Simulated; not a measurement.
## Meshes and cutoff for the phonons of BeSe (F-43m)

Wanted: convergence of the phonons of BeSe (F-43m) against cost.

Method: DFT LDA, scalar-relativistic, plane waves, PAW; PAW set soft_1.

The database entry behind the starting cell differs from later determinations by our own check (about 1.3 % short), so it need not match the best structure at ambient conditions.

## Step 1: The structure

The structure is cubic, space group F-43m (No. 216). Conventional cell: a = 5.081 Å, b = 5.081 Å, c = 5.081 Å, α = 90.00°, β = 90.00°, γ = 90.00°. Nearest to Be lie 4 Se at 2.20 Å. Nearest to Se lie 4 Be at 2.20 Å. Farther neighbours and most contacts between anions are not listed.

## Step 2: Tight relaxation

Phonons need a cell at rest on their own settings, so the relaxation is repeated with tight tolerances on forces and stress, using the mesh and the filling of the phonon run that follows.

Contents of input.yaml:

```yaml
crystal:
  lattice:
    - [0.0, 2.5406215856, 2.5406215856]
    - [2.5406215856, 0.0, 2.5406215856]
    - [2.5406215856, 2.5406215856, 0.0]
  atoms:
    - { symbol: Be, position: [0.0, 0.0, 0.0] }
    - { symbol: Se, position: [0.25, 0.25, 0.25] }
kpoints:
  mp_grid: { grid: [12, 12, 12] }
hamiltonian:
  xc: lda
  pseudopotentials: { kind: paw, paw: { folder: soft_1 }, xc_functional: pbe }
scf:
  occupations: { method: fixed }
output:
  forces: true
  stress: true
  eigenvalues: true
relax:
  adjacent_minimum: "off"
  f_tol: 0.001
  max_steps: 60
  cell: { stress_tol: 0.01 }
```

Command:

```
> dft run input.yaml --threads 4 --pin off --max-ram 10240MiB --backend cpu --events-out ev --progress --plain --runs-dir out
```

Numbers of over 12 decimals in the logs are rounded to 6 here.

The log of the run:

```text
Engine: dft, x86_64-unknown-linux-gnu
Pseudopotentials: kind: paw
Pseudopotential: Be, paw, valence charge 2, recommended cutoff 420 eV (normal), soft_1/Be.paw
Pseudopotential: Se, paw, valence charge 16, recommended cutoff 420 eV (normal), soft_1/Se.paw
Functional definition: SPW92
  exchange = slater_x
  correlation = pw_c
Crystal: 2 atoms, lattice volume = 32.798 Å³
[...]
--- Relaxed structure (1 steps of the walk, 1 accepted, 1 SCFs on fresh bases) ---
  F+E_penalty+E_count = -5473.14273419 eV   max|allowed force component| = 1.700e-16 eV/Å   (the final SCF, on the basis selected at the relaxed cell)
  cell:  # Å, volume = 32.7982 Å³
    - [0.0, 2.5406215856, 2.5406215856]
    - [2.5406215856, 0.0, 2.5406215856]
    - [2.5406215856, 2.5406215856, 0.0]
  atoms:
    - { symbol: Be, position: [0.0, 0.0, 0.0] }
    - { symbol: Se, position: [0.25, 0.25, 0.25] }
[key lines of the parts left out:]
SCF converged after 5 iterations
Free energy (F): -5473.142734 eV
Fermi energy:    6.906949 eV
P = ⅓ Tr σ = 0.0006 GPa (0.006 kbar)
```

Wall time 1.4 s (4 threads of AMD EPYC 7R13 (Zen 3), shared host); peak memory 0.4 GiB.

Little changed from the start: no atom moved by 0.005 Å and no cell edge by 0.1 %.

Numbers from this step:

* pressure: 6.10e-4 GPa
* gap on the k-mesh: 2.403 eV
* volume per atom: 16.40 Å³
* direct gap on mesh: 4.437 eV

The forces vanish by symmetry and the pressure is 0.001 GPa, within the tolerances set. The cell now holds 16.40 Å³/atom.

## Step 3: Phonons on a q mesh

Stability and thermal properties need the whole zone. Linear response on a 4×4×4 q mesh gives force constants as far as a supercell of that size would, and the tensors from the zone-centre run are typed in so that the long-range dipole term is interpolated apart.

input.yaml, the sections that differ from step 2:

```yaml
output:
  eigenvalues: true
phonons:
  method: dfpt
  qmesh: [4, 4, 4]
  temperatures: { t_max: 1000, t_step: 50 }
  qpath:
    path:
      - [[0.0, 0.0, 0.0], [-0.5, -0.5, 0.0], [-0.375, -0.375, 0.25]]
      - [[-0.375, 0.0, 0.375], [0.0, 0.0, 0.0], [0.0, 0.0, 0.5], [-0.5, -0.25, 0.25], [-0.5, -0.5, 0.0]]
    npoints: 10
  non_analytic_term:
    high_frequency_dielectric_tensor: [[6.114, 0.0, 0.0], [0.0, 6.114, 0.0], [0.0, 0.0, 6.114]]
    born_effective_charges:
      - { species: Be, tensor: [[1.4841, 0.0, 0.0], [0.0, 1.4841, 0.0], [0.0, 0.0, 1.4841]] }
      - { species: Se, tensor: [[-1.4841, 0.0, 0.0], [0.0, -1.4841, 0.0], [0.0, 0.0, -1.4841]] }
    source: "zone-centre run at this cell"
# crystal, kpoints, hamiltonian, scf: as in step 2
# relax: removed
```

The log of the run:

```text
Warning: phonons: the dynamical matrix that this run interpolates holds no multipole term above the dipole-dipole one, and a site of this crystal is no centre of inversion, so its interpolated transverse optical and acoustic branches and sound speeds can stay off near Gamma, and the density of states and the thermodynamics with them. What a run solves at a wave vector of phonons.qpoints, Gamma apart, where the deck admits one, is free of this, and under fd what a larger phonons.supercell samples
[...]
Crystal: 2 atoms, lattice volume = 32.798 Å³
Basis set: ecut = 420 eV, 645 PW (Γ), exchange–correlation on 50×50×50 points (8 copies of the dense FFT grid, shifted against one another)
Bands: 13, of which v1, the nominal top of the filled ones, is band 9 counted from 1 (8 counted from 0)
Symmetry: 24 space group operations
k-points: 72 of 1728 (time reversal used)
[...]
SCF iter   1: F=—  HF=-5473.329997 eV  |F-HF|=—  |Δ(HF+E_count)|=         —  Δρ=3.93e-2  dr2=5.13e-1  ethr=3.10e-3  ⟨swp⟩=4.8  Hψ=4868  notcnv=0  defer=115
[...]
SCF iter   8: F=-5473.142735 eV  HF=-5473.142735 eV  |F-HF|=7.28e-12  |Δ(HF+E_count)|=  4.28e-10  Δρ=2.13e-7  dr2=8.91e-12  ethr=1.00e-12  ⟨swp⟩=4.9  Hψ=5672  notcnv=0
SCF 1 converged in 8 iterations: F = -5473.142735 eV  dr2 = 8.91e-12
[...]
NSCF: frozen V_eff on 72 k-points
[...]
DFPT response loops at q = (0, 0, 0) (fractional): preconditioner auto → none (the input reference at scf.mixing.eps_inf says where Resta's filter doesn't serve); β = 0.50; Broyden in place of MSR1
[...]
SCF converged after 8 iterations
Free energy (F): -5473.142735 eV
[...]
Internal energy: -5473.142735 eV  (E = F + TS)
E sigma→0 (E₀):  -5473.142735 eV
Fermi energy:    6.906950 eV
[...]
--- Band table (eV; the first three rows and the last of 72) ---
  k-point 0: bands = [... 5 lower, -7.1727, 6.9070, 6.9070, 6.9070, 11.3435, 11.8601, 11.8601, 11.8601]
  k-point 1: bands = [... 5 lower, -7.1004, 6.2035, 6.7997, 6.7997, 11.4613, 12.0367, 12.0367, 12.4643]
  k-point 2: bands = [... 5 lower, -6.8915, 4.8039, 6.5409, 6.5409, 11.4554, 12.4396, 12.4396, 13.8993]
  k-point 71: bands = [... 5 lower, -5.2242, 2.3928, 2.8742, 3.4071, 12.9764, 14.0368, 14.1807, 15.1466]
--- Phonons (Γ-DFPT): 2 representative perturbations + reference (Σ response iterations 6) ---
  ASR residual: 2.105e-4 → 0.000e0 eV/Å²; symmetrization residual: 5.066e-7 eV/Å²
  ASR residual per site (eV/Å²): 1.48e-5 2.10e-4
  Γ frequencies (cm⁻¹): 0.00 0.00 0.00 521.99 521.99 521.99
--- Phonons (arbitrary-q DFPT): 8 irreducible q on the 4×4×4 mesh ---
  q = [0.0000, 0.0000, 0.0000] (star 1, of the zone-centre solve; hermiticity 1.25e-7, symmetrization 5.99e-13): -0.00 0.00 0.00 521.99 521.99 521.99
  q = [0.0000, 0.0000, 0.2500] (star 8, 2 solved perturbations on 936 of 1728 k-point pairs; hermiticity 4.86e-8, symmetrization 1.17e-12): 77.54 77.54 159.95 512.26 512.26 580.50
[...]
q = [0.0000, 0.2500, 0.2500] (star 6, 4 solved perturbations in 1608 linear systems a pass and spin channel, the states on 510 of 1728 k-point pairs; hermiticity 6.32e-8, symmetrization 2.99e-13): 107.55 107.55 161.89 494.49 494.49 599.10
[...]
sum rule: each row above includes the acoustic sum rule's correction from the zone centre's row sums; it moved no ω² by more than (0.85 cm⁻¹)²
  mesh force constants: q→R imaginary residual 1.41e-18; ASR residual 2.105e-4 → 0.000e0 eV/Å²; symmetrization residual 7.105e-15 eV/Å²
  interpolated dispersion: 63 rows × 6 modes
  density of states and harmonic sums: on the 24×24×24 q-mesh, interpolated from the force constants of a 4×4×4 supercell (with the dipole–dipole term of supplied tensors)
  largest difference from the sums on the solved wave vectors: F 1.04e-2 eV, S 1.45e-5 and C_V 4.01e-6 eV/K
  zero-point energy: 0.125174 eV/cell   skipped modes (ω ≤ 0): 3   left out of the sums: 3.62e-5 of the cell's modes: C_V's classical limit lies that fraction below 3 k_B per atom; for a crystal, a wire or a layer, F and S can be off by more, and a phonons.interpolated_qmesh denser along its periods is the remedy for the sampling
```

Run time: 1.8 min. Hardware: 4 threads; peak memory 1.9 GiB; 6.5 min of CPU time.

Numbers from this step:

```
sum-rule residual before enforcement                       : 2.10e-4 eV/Å²
lowest frequency on the path                               : 0 cm⁻¹
point group                                                : -43m
highest frequency on the path or at a solved wavevector    : 622.1 cm⁻¹
mean frequency                                             : 336.5 cm⁻¹
Debye temperature (second moment)                          : 719 K
logarithmic mean frequency                                 : 272.8 cm⁻¹
highest optical mode at the zone centre (no LO-TO term)    : 522.0 cm⁻¹
lowest optical zone-centre mode                            : 522.0 cm⁻¹
lowest mode on the q mesh (acoustic modes at Γ apart)      : 77.54 cm⁻¹
zero-point energy per atom                                 : 62.59 meV
heat capacity at 300 K                                     : 19.48 J/(mol atoms K)
vibrational entropy at 300 K                               : 21.37 J/(mol atoms K)
edges of the widest gap between branches, on path and mesh : 223.5, 479.2 cm⁻¹
```

Frequencies (cm⁻¹) solved at each irreducible wavevector; negative means imaginary. Frequencies by wavevector, by row:

```
q in reciprocal lattice units  star  mode 1  mode 2  mode 3  mode 4  mode 5  mode 6
                        0 0 0     1       0       0       0     522     522     522
                     0 0 0.25     8    77.5    77.5   159.9   512.3   512.3   580.5
                     0 0 -0.5     4    99.2    99.2     222   510.2   510.2   579.8
                  0 0.25 0.25     6   107.5   107.5   161.9   494.5   494.5   599.1
                  0 0.25 -0.5    24   125.6   159.7   204.8   490.7   498.1     573
                 0 0.25 -0.25    12   111.9   157.8   189.9   501.8     510   551.8
                  0 -0.5 -0.5     3   139.1   139.1   223.5   479.2   479.2     622
              0.25 -0.5 -0.25     6   163.6   174.7   198.3   480.2   515.6   543.8
```

Interpolated from a 4×4×4 q mesh, with the LO-TO term (at Γ the limit along the path; where Γ stands inside the path, tables give the limit on arrival). The phonon branches at the labelled points (cm⁻¹):

```
    point  branch 1  branch 2  branch 3  branch 4  branch 5  branch 6
        Γ         0         0         0       522       522       582
  halfway       108       108       162       494       494       599
        X       139       139       224       479       479       622
  halfway       138       153       219       481       481       607
        U       134       178       207       487       487       576
jump to K       134       178       207       487       487       576
  halfway        91       127       166       509       514       564
        Γ         0         0         0       522       522       582
  halfway        78        78       160       512       512       580
        L        99        99       222       510       510       580
  halfway       126       154       210       492       513       553
        W       164       175       198       480       516       544
  halfway       151       153       215       480       488       593
        X       139       139       224       479       479       622
```

The phonon branches as a text plot (rows in cm⁻¹):

```
    609 |      *********                                      ***
    583 |******         ***      *******************         *
    557 |                  ******                   *****  **
    531 |**                         ******               **
    505 |  *****            *********     ********************
    480 |       ************                          ***********
    454 |
    428 |
    402 |
    376 |
    350 |
    324 |
    298 |
    272 |
    246 |
    220 |         ********                     ********      ****
    194 |       **        ******             **        ******
    168 |      *        *** *** *           *          *******
    143 |    **  ***********   * *         *         ****    ****
    117 |   *  **           ********      *        ****
     91 |    **                 * ***        ******
     65 |  **                    ****    * **
     39 | **                        **  ***
     13 |**                          ****
         Γ           X  U|K            Γ         L        W     X
```

Symmetry leaves 8 wavevectors to solve. The lowest mode among them, the acoustic zeros apart, lies at q = (0, 0, 0.25) and is real, 77.5 cm⁻¹.

## Step 4: Another q mesh, q mesh 2×2×2

The q mesh is changed to 2×2×2, to see how far the force constants must reach.

input.yaml: that of step 3 with these lines changed.

```diff
@@ -19,3 +19,3 @@
   method: dfpt
-  qmesh: [4, 4, 4]
+  qmesh: [2, 2, 2]
   temperatures: { t_max: 1000, t_step: 50 }
```

The log of the run:

```text
[...]
Crystal: 2 atoms, lattice volume = 32.798 Å³
Basis set: ecut = 420 eV, 645 PW (Γ), exchange–correlation on 50×50×50 points (8 copies of the dense FFT grid, shifted against one another)
Bands: 13, of which v1, the nominal top of the filled ones, is band 9 counted from 1 (8 counted from 0)
Symmetry: 24 space group operations
k-points: 72 of 1728 (time reversal used)
[...]
SCF iter   1: F=—  HF=-5473.329997 eV  |F-HF|=—  |Δ(HF+E_count)|=         —  Δρ=3.93e-2  dr2=5.13e-1  ethr=3.10e-3  ⟨swp⟩=4.8  Hψ=4868  notcnv=0  defer=115
[...]
SCF iter   8: F=-5473.142735 eV  HF=-5473.142735 eV  |F-HF|=7.28e-12  |Δ(HF+E_count)|=  4.28e-10  Δρ=2.13e-7  dr2=8.91e-12  ethr=1.00e-12  ⟨swp⟩=4.9  Hψ=5672  notcnv=0
SCF 1 converged in 8 iterations: F = -5473.142735 eV  dr2 = 8.91e-12
[...]
SCF converged after 8 iterations
Free energy (F): -5473.142735 eV
[...]
Internal energy: -5473.142735 eV  (E = F + TS)
E sigma→0 (E₀):  -5473.142735 eV
Fermi energy:    6.906950 eV
[...]
--- Band table (eV; the first three rows and the last of 72) ---
  k-point 0: bands = [... 5 lower, -7.1727, 6.9070, 6.9070, 6.9070, 11.3435, 11.8601, 11.8601, 11.8601]
  k-point 1: bands = [... 5 lower, -7.1004, 6.2035, 6.7997, 6.7997, 11.4613, 12.0367, 12.0367, 12.4643]
  k-point 2: bands = [... 5 lower, -6.8915, 4.8039, 6.5409, 6.5409, 11.4554, 12.4396, 12.4396, 13.8993]
  k-point 71: bands = [... 5 lower, -5.2242, 2.3928, 2.8742, 3.4071, 12.9764, 14.0368, 14.1807, 15.1466]
[...]
ASR residual: 2.105e-4 → 0.000e0 eV/Å²; symmetrization residual: 5.066e-7 eV/Å²
  ASR residual per site (eV/Å²): 1.48e-5 2.10e-4
  Γ frequencies (cm⁻¹): 0.00 0.00 0.00 521.99 521.99 521.99
--- Phonons (arbitrary-q DFPT): 3 irreducible q on the 2×2×2 mesh ---
[...]
interpolated dispersion: 63 rows × 6 modes
[...]
```

Run time: 20 s. Hardware: 4 threads; peak memory 0.82 GiB; 70 s of CPU time.

This step gave:

| Property | Result |
| --- | --- |
| mean frequency | 338.7 cm⁻¹ |
| Debye temperature (second moment) | 729 K |
| logarithmic mean frequency | 269.5 cm⁻¹ |
| lowest mode on the q mesh (acoustic modes at Γ apart) | 99.21 cm⁻¹ |
| zero-point energy per atom | 62.98 meV |
| heat capacity at 300 K | 19.38 J/(mol atoms K) |
| vibrational entropy at 300 K | 21.74 J/(mol atoms K) |

Frequencies (cm⁻¹) solved at each irreducible wavevector; negative means imaginary. Frequencies by wavevector, by row:

```csv
q in reciprocal lattice units,star,mode 1,mode 2,mode 3,mode 4,mode 5,mode 6
0 0 0,1,0,0,0,522,522,522
0 0 -0.5,4,99.2,99.2,222,510.2,510.2,579.8
0 -0.5 -0.5,3,139.1,139.1,223.5,479.2,479.2,622
```

Interpolated from a 2×2×2 q mesh, rough between the solved points, with the LO-TO term (at Γ the limit along the path; where Γ stands inside the path, tables give the limit on arrival). The phonon branches at the labelled points (cm⁻¹):

| point | branch 1 | branch 2 | branch 3 | branch 4 | branch 5 | branch 6 |
| --- | --- | --- | --- | --- | --- | --- |
| Γ | 0 | 0 | 0 | 522 | 522 | 582 |
| halfway | 95 | 95 | 162 | 502 | 502 | 602 |
| X | 139 | 139 | 224 | 479 | 479 | 622 |
| halfway | 136 | 152 | 220 | 482 | 488 | 612 |
| U | 129 | 173 | 210 | 490 | 511 | 586 |
| jump to K | 129 | 173 | 210 | 490 | 511 | 586 |
| halfway | 80 | 118 | 167 | 515 | 516 | 577 |
| Γ | 0 | 0 | 0 | 522 | 522 | 582 |
| halfway | 70 | 70 | 158 | 516 | 516 | 581 |
| L | 99 | 99 | 222 | 510 | 510 | 580 |
| halfway | 118 | 151 | 213 | 499 | 531 | 564 |
| W | 157 | 162 | 206 | 482 | 547 | 557 |
| halfway | 148 | 150 | 216 | 481 | 501 | 602 |
| X | 139 | 139 | 224 | 479 | 479 | 622 |

The phonon branches as a text plot (rows in cm⁻¹):

```
    609 |      **********                                     ***
    583 |******          **     *********************       **
    557 |                  *****                     *******
    531 |**                ***** **********         *****  **
    505 |  ******       *************      *************     **
    480 |        **********                             *********
    454 |
    428 |
    402 |
    376 |
    350 |
    324 |
    298 |
    272 |
    246 |
    220 |         *********                    *********    *****
    194 |       **         *****              *         ****
    168 |      *        ******* *           **         ******
    143 |    **   ********     * *         *         ** **  *****
    117 |   *   **        ***** * **               *****
     91 |    ***               ***  *     *  *******
     65 |  **                    ***     * **
     39 | **                      ****  ***
     13 |**                          ****
         Γ           X  U|K            Γ         L        W     X
```

The mean frequency is 338.7 cm⁻¹, +2.2 cm⁻¹ against the base run.

On this path the spectrum ends at 622 cm⁻¹ (at X). No branch goes imaginary on this path.

## Step 5: Another q mesh, q mesh 3×3×3

The q mesh is changed to 3×3×3, to see how far the force constants must reach.

input.yaml: that of step 4 with these lines changed.

```diff
@@ -19,3 +19,3 @@
   method: dfpt
-  qmesh: [2, 2, 2]
+  qmesh: [3, 3, 3]
   temperatures: { t_max: 1000, t_step: 50 }
```

The log of the run:

```text
[...]
Crystal: 2 atoms, lattice volume = 32.798 Å³
Basis set: ecut = 420 eV, 645 PW (Γ), exchange–correlation on 50×50×50 points (8 copies of the dense FFT grid, shifted against one another)
Bands: 13, of which v1, the nominal top of the filled ones, is band 9 counted from 1 (8 counted from 0)
Symmetry: 24 space group operations
k-points: 72 of 1728 (time reversal used)
[...]
k-point 71: bands = [... 5 lower, -5.2242, 2.3928, 2.8742, 3.4071, 12.9764, 14.0368, 14.1807, 15.1466]
[...]
ASR residual: 2.105e-4 → 0.000e0 eV/Å²; symmetrization residual: 5.066e-7 eV/Å²
  ASR residual per site (eV/Å²): 1.48e-5 2.10e-4
  Γ frequencies (cm⁻¹): 0.00 0.00 0.00 521.99 521.99 521.99
--- Phonons (arbitrary-q DFPT): 4 irreducible q on the 3×3×3 mesh ---
[...]
interpolated dispersion: 63 rows × 6 modes
[...]
[key lines of the parts left out:]
SCF converged after 8 iterations
Free energy (F): -5473.142735 eV
Fermi energy:    6.906950 eV
```

Elapsed: 49 s, on 4 threads; peak memory 1.2 GiB.

Frequencies (cm⁻¹) solved at each irreducible wavevector; negative means imaginary. Frequencies by wavevector, by row:

```
q in reciprocal lattice units  star  mode 1  mode 2  mode 3  mode 4  mode 5  mode 6
                        0 0 0     1       0       0       0     522     522     522
                   0 0 0.3333     8    90.3    90.3   194.2   510.5   510.5     580
              0 0.3333 0.3333     6     126     126   196.1   485.7   485.7   609.6
             0 0.3333 -0.3333    12   128.7   184.1   199.8     491   501.1   558.5
```

The mean frequency is 336.6 cm⁻¹, +0.1 cm⁻¹ against the base run.

## Step 6: Another q mesh, q mesh 6×6×6

The q mesh is changed to 6×6×6, to see how far the force constants must reach.

input.yaml: that of step 5 with these lines changed.

```diff
@@ -19,3 +19,3 @@
   method: dfpt
-  qmesh: [3, 3, 3]
+  qmesh: [6, 6, 6]
   temperatures: { t_max: 1000, t_step: 50 }
```

The log of the run:

```text
[...]
Crystal: 2 atoms, lattice volume = 32.798 Å³
Basis set: ecut = 420 eV, 645 PW (Γ), exchange–correlation on 50×50×50 points (8 copies of the dense FFT grid, shifted against one another)
Bands: 13, of which v1, the nominal top of the filled ones, is band 9 counted from 1 (8 counted from 0)
Symmetry: 24 space group operations
k-points: 72 of 1728 (time reversal used)
[...]
k-point 71: bands = [... 5 lower, -5.2242, 2.3928, 2.8742, 3.4071, 12.9764, 14.0368, 14.1807, 15.1466]
[...]
ASR residual: 2.105e-4 → 0.000e0 eV/Å²; symmetrization residual: 5.066e-7 eV/Å²
  ASR residual per site (eV/Å²): 1.48e-5 2.10e-4
  Γ frequencies (cm⁻¹): 0.00 0.00 0.00 521.99 521.99 521.99
--- Phonons (arbitrary-q DFPT): 16 irreducible q on the 6×6×6 mesh ---
[...]
interpolated dispersion: 63 rows × 6 modes
[...]
[key lines of the parts left out:]
SCF converged after 8 iterations
Free energy (F): -5473.142735 eV
Fermi energy:    6.906950 eV
```

Elapsed: 5.4 min, on 4 threads; peak memory 1.9 GiB.

The mean frequency is 336.5 cm⁻¹, +0.0 cm⁻¹ against the base run.

[end of part 1 of 3]

[Logs are printed without paths, hosts, clocks, repeated set-up lines and the standing remarks that a program may print on its own settings, such as how far it seeks lower states.]

[Hosts, paths, dates, database ids (printed as entryN), source tags and the programs' standing remarks are cut or masked in the printed files.]
